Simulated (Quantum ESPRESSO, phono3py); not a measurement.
# Phonon transport in KI (Fm-3m) with pw.x and phono3py, part 8 of 11

Wanted: κ(T) of KI with its sensitivity to mesh, solver and scattering.

Measurements to reproduce:
- thermal conductivity 2.6 W/m/K near room temperature (given in “Combining the AFLOW GIBBS and Elastic Libraries to efficiently and robustly screen thermo-mechanical properties of solids”, 2017, arXiv:1611.05714)
- thermal conductivity 2.6 W/m/K near room temperature (given in “Predicting the lattice thermal conductivity of solids by solving the Boltzmann transport equation: AFLOW - AAPL an automated, accurate and efficient framework”, 2017, arXiv:1611.05481)

Quantum ESPRESSO 7.5 and phono3py 4.10.0; DFT PBE, scalar-relativistic, plane waves, GBRV ultrasoft pseudopotentials.

So far. Step 7 (Harmonic phonons by phonopy): No mode is imaginary beyond numerical noise along the path. Step 7 (Harmonic phonons by phonopy): The time given is that of the 2 pw.x runs on displaced cells behind this step.

## (17) Another q-mesh, third order supercell 2×2×2, pair cutoff 3.692 Å (run 5)

Level of this step: DFT PBE, scalar-relativistic, plane waves, GBRV ultrasoft pseudopotentials; phono3py on Quantum ESPRESSO's forces (phono3py).

The q-mesh of the transport sums changes, with the same scattering terms.

phono3py.yaml reads:

```yaml
phono3py:
  version: "4.10.0"
  frequency_unit_conversion_factor: 15.633302
  symmetry_tolerance: 1.00000e-05

physical_unit:
  atomic_mass: "AMU"
  length: "angstrom"
  force: "eV/angstrom"

space_group:
  type: "Fm-3m"
  number: 225
  Hall_symbol: "-F 4 2 3"

primitive_matrix:
- [  1.000000000000000,  0.000000000000000,  0.000000000000000 ]
- [  0.000000000000000,  1.000000000000000,  0.000000000000000 ]
- [  0.000000000000000,  0.000000000000000,  1.000000000000000 ]

supercell_matrix:
- [   2,   0,   0 ]
- [   0,   2,   0 ]
- [   0,   0,   2 ]

# [primitive_cell block left out]
unit_cell:
  lattice:
  - [     0.000000000000000,     3.542440749000003,     3.542440749000002 ] # a
  - [     3.542440749000002,     0.000000000000000,     3.542440749000003 ] # b
  - [     3.542440749000002,     3.542440749000003,     0.000000000000000 ] # c
  points:
  - symbol: K # 1
    coordinates: [  0.000000000000000,  0.000000000000000,  0.000000000000000 ]
    mass: 39.098300
    reduced_to: 1
  - symbol: I # 2
    coordinates: [  0.500000000000000,  0.500000000000000,  0.500000000000000 ]
    mass: 126.904470
    reduced_to: 2

# [supercell block left out]
phonon_supercell_matrix:
- [   2,   0,   0 ]
- [   0,   2,   0 ]
- [   0,   0,   2 ]

# [phonon_primitive_cell block left out]
# [phonon_supercell block left out]
nac:
  born_effective_charge:
  - # 1 (K)
    - [  1.137250000000000,  0.000000000000000,  0.000000000000000 ]
    - [  0.000000000000000,  1.137250000000000,  0.000000000000000 ]
    - [  0.000000000000000,  0.000000000000000,  1.137250000000000 ]
  - # 2 (I)
    - [ -1.137250000000000,  0.000000000000000,  0.000000000000000 ]
    - [  0.000000000000000, -1.137250000000000,  0.000000000000000 ]
    - [  0.000000000000000,  0.000000000000000, -1.137250000000000 ]
  dielectric_constant:
    - [  2.863500000000000,  0.000000000000000,  0.000000000000000 ]
    - [  0.000000000000000,  2.863500000000000,  0.000000000000000 ]
    - [  0.000000000000000,  0.000000000000000,  2.863500000000000 ]
  unit_conversion_factor: 14.399652
```

Command:

```bash
$ phono3py phono3py.yaml --mesh 13 13 13 --br --isotope --ts 100 300
```

What it wrote:

```text
[banner, memory and clock lines left out]
Rust backend (phonors) using rayon (8 threads).
Running in phono3py.load mode.
Spglib version 2.8.0
----------------------------- General settings -----------------------------
Run mode: conductivity-RTA
HDF5 data compression filter: gzip
Crystal structure was read from "phono3py.yaml".
Supercell (dim): [2 2 2]
Phonon supercell (dim-fc2): [2 2 2]
Primitive matrix:
  [1. 0. 0.]
  [0. 1. 0.]
  [0. 0. 1.]
Spacegroup: Fm-3m (225)
Use -v option to watch primitive cell, unit cell, and supercell structures.
NAC parameters were read from "phono3py.yaml".
fc3 was read from "fc3.hdf5".
fc2 was read from "fc2.hdf5".
----------------------------- Force constants ------------------------------
Max drift of fc3: 0.00003540 (xxy) 0.00003540 (xxy) 0.00003540 (xyx)
Max drift of fc2: -0.00000000 (zz) -0.00000000 (zz)
--------------------------- Calculation settings ---------------------------
Non-analytical term correction (NAC): True
NAC unit conversion factor:  14.39965
BZ integration: Tetrahedron-method
Temperature:  100.0  300.0
Cutoff frequency: 0.01
Mesh sampling: [ 13 13 13 ]
Generating grid system ... [ 13 13 13 ]
fc3-r2q-transformation over three atoms: True
--------------------------- Phonon calculations ----------------------------
  PRB 50, 13035(R) (1994), PRB 55, 10355 (1997)
  G-cutoff distance: 0.93, Number of G-points: 307, Lambda: 0.16
Running harmonic phonon calculations...
-------------------- Lattice thermal conductivity (RTA) --------------------
Running heat capacity calculations...
Running velocity calculations...
Running isotope scattering calculations with tetrahedron method...
======================= Grid point 0 (1/84) =======================
q-point: ( 0.00  0.00  0.00)
Boundary mean free path (millimeter): 1000.000
Mass variance parameters: 1.64e-04 0.00e+00
Number of triplets: 84
Frequency     group velocity (x, y, z)     |gv|
  -0.000   (   0.000    0.000    0.000)    0.000
  -0.000   (   0.000    0.000    0.000)    0.000
   0.000   (   0.000    0.000    0.000)    0.000
   2.919   (   0.000    0.000    0.000)    0.000
   2.919   (   0.000    0.000    0.000)    0.000
   2.919   (   0.000    0.000    0.000)    0.000
======================= Grid point 1 (2/84) =======================
q-point: ( 0.08  0.00  0.00)
Boundary mean free path (millimeter): 1000.000
Mass variance parameters: 1.64e-04 0.00e+00
Number of triplets: 231
Frequency     group velocity (x, y, z)     |gv|
   0.341   ( -10.304   10.304   10.304)   17.847
   0.341   ( -10.304   10.304   10.304)   17.847
   0.457   ( -13.801   13.801   13.801)   23.904
   2.906   (   0.788   -0.788   -0.788)    1.366
   2.906   (   0.788   -0.788   -0.788)    1.366
   3.995   (   0.564   -0.564   -0.564)    0.976
[81 grid points left out]
======================= Grid point 605 (84/84) =======================
q-point: ( 0.69  0.46  0.23)
Boundary mean free path (millimeter): 1000.000
Mass variance parameters: 1.64e-04 0.00e+00
Number of triplets: 595
Frequency     group velocity (x, y, z)     |gv|
   1.173   (   0.000    6.619    0.802)    6.667
   1.274   (  -0.000   -6.428   -4.538)    7.869
   1.614   (  -0.000    4.005   -1.173)    4.173
   2.839   (   0.000   -1.370    2.067)    2.479
   3.148   (  -0.000    2.083   -0.283)    2.102
   3.178   (  -0.000   -1.510   -2.112)    2.596
=================== End of collection of collisions ===================
----------- Thermal conductivity (W/m-k) with tetrahedron method -----------
#  T(K)        xx         yy         zz         yz         xz         xy
  100.0       6.991      6.991      6.991      0.000      0.000      0.000
  300.0       2.195      2.195      2.195      0.000      0.000      0.000

Thermal conductivity related properties were written into
"kappa-m131313.hdf5".
Summary of calculation was written in "phono3py.yaml".
```

Elapsed: 1.8 s, on 8 threads of Arm Neoverse V1, shared host.

The run finished; it serves as a test, and its numbers are not taken as the result.

## (18) Another q-mesh, third order supercell 2×2×2, pair cutoff 3.692 Å (run 6)

The q-mesh of the transport sums changes, with the same scattering terms.

phono3py.yaml is that of step 17.

Command:

```bash
$ phono3py phono3py.yaml --mesh 17 17 17 --br --isotope --ts 100 300
```

What it wrote:

```text
[banner, memory and clock lines left out]
Rust backend (phonors) using rayon (8 threads).
Running in phono3py.load mode.
Spglib version 2.8.0
----------------------------- General settings -----------------------------
Run mode: conductivity-RTA
HDF5 data compression filter: gzip
Crystal structure was read from "phono3py.yaml".
Supercell (dim): [2 2 2]
Phonon supercell (dim-fc2): [2 2 2]
Primitive matrix:
  [1. 0. 0.]
  [0. 1. 0.]
  [0. 0. 1.]
Spacegroup: Fm-3m (225)
Use -v option to watch primitive cell, unit cell, and supercell structures.
NAC parameters were read from "phono3py.yaml".
fc3 was read from "fc3.hdf5".
fc2 was read from "fc2.hdf5".
----------------------------- Force constants ------------------------------
Max drift of fc3: 0.00003540 (xxy) 0.00003540 (xxy) 0.00003540 (xyx)
Max drift of fc2: -0.00000000 (zz) -0.00000000 (zz)
--------------------------- Calculation settings ---------------------------
Non-analytical term correction (NAC): True
NAC unit conversion factor:  14.39965
BZ integration: Tetrahedron-method
Temperature:  100.0  300.0
Cutoff frequency: 0.01
Mesh sampling: [ 17 17 17 ]
Generating grid system ... [ 17 17 17 ]
fc3-r2q-transformation over three atoms: True
--------------------------- Phonon calculations ----------------------------
  PRB 50, 13035(R) (1994), PRB 55, 10355 (1997)
  G-cutoff distance: 0.93, Number of G-points: 307, Lambda: 0.16
Running harmonic phonon calculations...
-------------------- Lattice thermal conductivity (RTA) --------------------
Running heat capacity calculations...
Running velocity calculations...
Running isotope scattering calculations with tetrahedron method...
======================= Grid point 0 (1/165) =======================
q-point: ( 0.00  0.00  0.00)
Boundary mean free path (millimeter): 1000.000
Mass variance parameters: 1.64e-04 0.00e+00
Number of triplets: 165
Frequency     group velocity (x, y, z)     |gv|
  -0.000   (   0.000    0.000    0.000)    0.000
  -0.000   (   0.000    0.000    0.000)    0.000
   0.000   (   0.000    0.000    0.000)    0.000
   2.919   (   0.000    0.000    0.000)    0.000
   2.919   (   0.000    0.000    0.000)    0.000
   2.919   (   0.000    0.000    0.000)    0.000
======================= Grid point 1 (2/165) =======================
q-point: ( 0.06  0.00  0.00)
Boundary mean free path (millimeter): 1000.000
Mass variance parameters: 1.64e-04 0.00e+00
Number of triplets: 489
Frequency     group velocity (x, y, z)     |gv|
   0.262   ( -10.404   10.404   10.404)   18.021
   0.262   ( -10.404   10.404   10.404)   18.021
   0.351   ( -13.941   13.941   13.941)   24.147
   2.911   (   0.608   -0.608   -0.608)    1.054
   2.911   (   0.608   -0.608   -0.608)    1.054
   3.999   (   0.434   -0.434   -0.434)    0.752
[162 grid points left out]
======================= Grid point 1322 (165/165) =======================
q-point: ( 0.71  0.47  0.24)
Boundary mean free path (millimeter): 1000.000
Mass variance parameters: 1.64e-04 0.00e+00
Number of triplets: 1305
Frequency     group velocity (x, y, z)     |gv|
   1.183   (  -0.000    6.609    0.622)    6.638
   1.255   (  -0.000   -6.429   -3.579)    7.358
   1.616   (  -0.000    3.032   -0.923)    3.169
   2.843   (   0.000   -1.045    1.599)    1.910
   3.150   (  -0.000    2.029   -0.221)    2.041
   3.171   (   0.000   -1.594   -1.628)    2.278
=================== End of collection of collisions ===================
----------- Thermal conductivity (W/m-k) with tetrahedron method -----------
#  T(K)        xx         yy         zz         yz         xz         xy
  100.0       6.950      6.950      6.950      0.000      0.000      0.000
  300.0       2.178      2.178      2.178      0.000      0.000      0.000

Thermal conductivity related properties were written into
"kappa-m171717.hdf5".
Summary of calculation was written in "phono3py.yaml".
```

Wall time 5.4 s (8 threads); 30 s of CPU time.

The run finished; it serves as a test, and its numbers are not taken as the result.

## (19) Another q-mesh, third order supercell 2×2×2, pair cutoff 3.692 Å (run 7)

The q-mesh of the transport sums changes, with the same scattering terms.

phono3py.yaml is that of step 18.

Command:

```bash
$ phono3py phono3py.yaml --mesh 23 23 23 --br --isotope --ts 100 300
```

What it wrote:

```text
[banner, memory and clock lines left out]
Rust backend (phonors) using rayon (8 threads).
Running in phono3py.load mode.
Spglib version 2.8.0
----------------------------- General settings -----------------------------
Run mode: conductivity-RTA
HDF5 data compression filter: gzip
Crystal structure was read from "phono3py.yaml".
Supercell (dim): [2 2 2]
Phonon supercell (dim-fc2): [2 2 2]
Primitive matrix:
  [1. 0. 0.]
  [0. 1. 0.]
  [0. 0. 1.]
Spacegroup: Fm-3m (225)
Use -v option to watch primitive cell, unit cell, and supercell structures.
NAC parameters were read from "phono3py.yaml".
fc3 was read from "fc3.hdf5".
fc2 was read from "fc2.hdf5".
----------------------------- Force constants ------------------------------
Max drift of fc3: 0.00003540 (xxy) 0.00003540 (xxy) 0.00003540 (xyx)
Max drift of fc2: -0.00000000 (zz) -0.00000000 (zz)
--------------------------- Calculation settings ---------------------------
Non-analytical term correction (NAC): True
NAC unit conversion factor:  14.39965
BZ integration: Tetrahedron-method
Temperature:  100.0  300.0
Cutoff frequency: 0.01
Mesh sampling: [ 23 23 23 ]
Generating grid system ... [ 23 23 23 ]
fc3-r2q-transformation over three atoms: True
--------------------------- Phonon calculations ----------------------------
  PRB 50, 13035(R) (1994), PRB 55, 10355 (1997)
  G-cutoff distance: 0.93, Number of G-points: 307, Lambda: 0.16
Running harmonic phonon calculations...
-------------------- Lattice thermal conductivity (RTA) --------------------
Running heat capacity calculations...
Running velocity calculations...
Running isotope scattering calculations with tetrahedron method...
======================= Grid point 0 (1/364) =======================
q-point: ( 0.00  0.00  0.00)
Boundary mean free path (millimeter): 1000.000
Mass variance parameters: 1.64e-04 0.00e+00
Number of triplets: 364
Frequency     group velocity (x, y, z)     |gv|
  -0.000   (   0.000    0.000    0.000)    0.000
  -0.000   (   0.000    0.000    0.000)    0.000
   0.000   (   0.000    0.000    0.000)    0.000
   2.919   (   0.000    0.000    0.000)    0.000
   2.919   (   0.000    0.000    0.000)    0.000
   2.919   (   0.000    0.000    0.000)    0.000
======================= Grid point 1 (2/364) =======================
q-point: ( 0.04  0.00  0.00)
Boundary mean free path (millimeter): 1000.000
Mass variance parameters: 1.64e-04 0.00e+00
Number of triplets: 1156
Frequency     group velocity (x, y, z)     |gv|
   0.194   ( -10.469   10.469   10.469)   18.132
   0.194   ( -10.469   10.469   10.469)   18.132
   0.260   ( -14.031   14.031   14.031)   24.302
   2.914   (   0.452   -0.452   -0.452)    0.783
   2.914   (   0.452   -0.452   -0.452)    0.783
   4.001   (   0.322   -0.322   -0.322)    0.559
[361 grid points left out]
======================= Grid point 2943 (364/364) =======================
q-point: (-0.26  0.48  0.22)
Boundary mean free path (millimeter): 1000.000
Mass variance parameters: 1.64e-04 0.00e+00
Number of triplets: 3180
Frequency     group velocity (x, y, z)     |gv|
   1.201   (  -2.615    6.643   -0.000)    7.140
   1.231   (   0.498   -6.376    0.000)    6.396
   1.618   (  -0.931    1.989   -0.000)    2.196
   2.845   (   1.240   -0.721    0.000)    1.434
   3.155   (  -1.218    1.985   -0.000)    2.329
   3.163   (  -0.154   -1.664    0.000)    1.671
=================== End of collection of collisions ===================
----------- Thermal conductivity (W/m-k) with tetrahedron method -----------
#  T(K)        xx         yy         zz         yz         xz         xy
  100.0       6.886      6.886      6.886      0.000      0.000      0.000
  300.0       2.154      2.154      2.154      0.000      0.000      0.000

Thermal conductivity related properties were written into
"kappa-m232323.hdf5".
Summary of calculation was written in "phono3py.yaml".
```

Run time: 25 s. Hardware: 8 threads; 2.6 min of CPU time.

The run finished; it serves as a test, and its numbers are not taken as the result.

## (20) Another q-mesh, third order supercell 2×2×2, pair cutoff 3.692 Å (run 8)

The q-mesh of the transport sums changes, with the same scattering terms.

phono3py.yaml is that of step 19.

Command:

```bash
$ phono3py phono3py.yaml --mesh 29 29 29 --br --isotope --ts 100 300
```

What it wrote:

```text
[banner, memory and clock lines left out]
Rust backend (phonors) using rayon (8 threads).
Running in phono3py.load mode.
Spglib version 2.8.0
----------------------------- General settings -----------------------------
Run mode: conductivity-RTA
HDF5 data compression filter: gzip
Crystal structure was read from "phono3py.yaml".
Supercell (dim): [2 2 2]
Phonon supercell (dim-fc2): [2 2 2]
Primitive matrix:
  [1. 0. 0.]
  [0. 1. 0.]
  [0. 0. 1.]
Spacegroup: Fm-3m (225)
Use -v option to watch primitive cell, unit cell, and supercell structures.
NAC parameters were read from "phono3py.yaml".
fc3 was read from "fc3.hdf5".
fc2 was read from "fc2.hdf5".
----------------------------- Force constants ------------------------------
Max drift of fc3: 0.00003540 (xxy) 0.00003540 (xxy) 0.00003540 (xyx)
Max drift of fc2: -0.00000000 (zz) -0.00000000 (zz)
--------------------------- Calculation settings ---------------------------
Non-analytical term correction (NAC): True
NAC unit conversion factor:  14.39965
BZ integration: Tetrahedron-method
Temperature:  100.0  300.0
Cutoff frequency: 0.01
Mesh sampling: [ 29 29 29 ]
Generating grid system ... [ 29 29 29 ]
fc3-r2q-transformation over three atoms: True
--------------------------- Phonon calculations ----------------------------
  PRB 50, 13035(R) (1994), PRB 55, 10355 (1997)
  G-cutoff distance: 0.93, Number of G-points: 307, Lambda: 0.16
Running harmonic phonon calculations...
-------------------- Lattice thermal conductivity (RTA) --------------------
Running heat capacity calculations...
Running velocity calculations...
Running isotope scattering calculations with tetrahedron method...
======================= Grid point 0 (1/680) =======================
q-point: ( 0.00  0.00  0.00)
Boundary mean free path (millimeter): 1000.000
Mass variance parameters: 1.64e-04 0.00e+00
Number of triplets: 680
Frequency     group velocity (x, y, z)     |gv|
  -0.000   (   0.000    0.000    0.000)    0.000
  -0.000   (   0.000    0.000    0.000)    0.000
   0.000   (   0.000    0.000    0.000)    0.000
   2.919   (   0.000    0.000    0.000)    0.000
   2.919   (   0.000    0.000    0.000)    0.000
   2.919   (   0.000    0.000    0.000)    0.000
======================= Grid point 1 (2/680) =======================
q-point: ( 0.03  0.00  0.00)
Boundary mean free path (millimeter): 1000.000
Mass variance parameters: 1.64e-04 0.00e+00
Number of triplets: 2255
Frequency     group velocity (x, y, z)     |gv|
   0.154   ( -10.497   10.497   10.497)   18.182
   0.154   ( -10.497   10.497   10.497)   18.182
   0.206   ( -14.071   14.071   14.071)   24.372
   2.916   (   0.360   -0.360   -0.360)    0.623
   2.916   (   0.360   -0.360   -0.360)    0.623
   4.002   (   0.256   -0.256   -0.256)    0.444
[677 grid points left out]
======================= Grid point 6367 (680/680) =======================
q-point: ( 0.72  0.48  0.24)
Boundary mean free path (millimeter): 1000.000
Mass variance parameters: 1.64e-04 0.00e+00
Number of triplets: 6315
Frequency     group velocity (x, y, z)     |gv|
   1.196   (  -0.000    6.580    0.371)    6.591
   1.234   (   0.000   -6.447   -2.150)    6.796
   1.617   (  -0.000    1.743   -0.574)    1.835
   2.846   (   0.000   -0.607    0.952)    1.129
   3.153   (   0.000    1.952   -0.131)    1.956
   3.164   (  -0.000   -1.698   -0.964)    1.953
=================== End of collection of collisions ===================
----------- Thermal conductivity (W/m-k) with tetrahedron method -----------
#  T(K)        xx         yy         zz         yz         xz         xy
  100.0       6.854      6.854      6.854      0.000      0.000      0.000
  300.0       2.143      2.143      2.143      0.000      0.000      0.000

Thermal conductivity related properties were written into
"kappa-m292929.hdf5".
Summary of calculation was written in "phono3py.yaml".
```

The job ended after 90 s (8 threads).

The run finished; it serves as a test, and its numbers are not taken as the result.

## (21) Mesh convergence

This step: DFT PBE, scalar-relativistic, plane waves, GBRV ultrasoft pseudopotentials (phono3py 4.10.0).

Series, by row:

| mesh points along each axis | kappa at 100 K (W/m/K) | kappa at 300 K (W/m/K) | seconds |
| --- | --- | --- | --- |
| 3 | 7.111 | 2.319 | 0.53 |
| 5 | 7.46 | 2.372 | 0.56 |
| 7 | 7.977 | 2.504 | 0.62 |
| 11 | 7.257 | 2.282 | 1.09 |
| 13 | 6.991 | 2.195 | 1.82 |
| 17 | 6.95 | 2.178 | 5.42 |
| 23 | 6.886 | 2.154 | 25.06 |
| 29 | 6.854 | 2.143 | 90.3 |

(Continued in part 9 of 11.)

[Logs are printed without paths, hosts, clocks, repeated set-up lines and the standing remarks that a program may print on its own settings, such as how far it seeks lower states.]

[Hosts, paths, dates, database ids (printed as entryN), source tags and the programs' standing remarks are cut or masked in the printed files.]

[A step with changed settings may run another functional than the one named; its input shows which.]

[Of the runs on displaced cells, only some may be shown.]
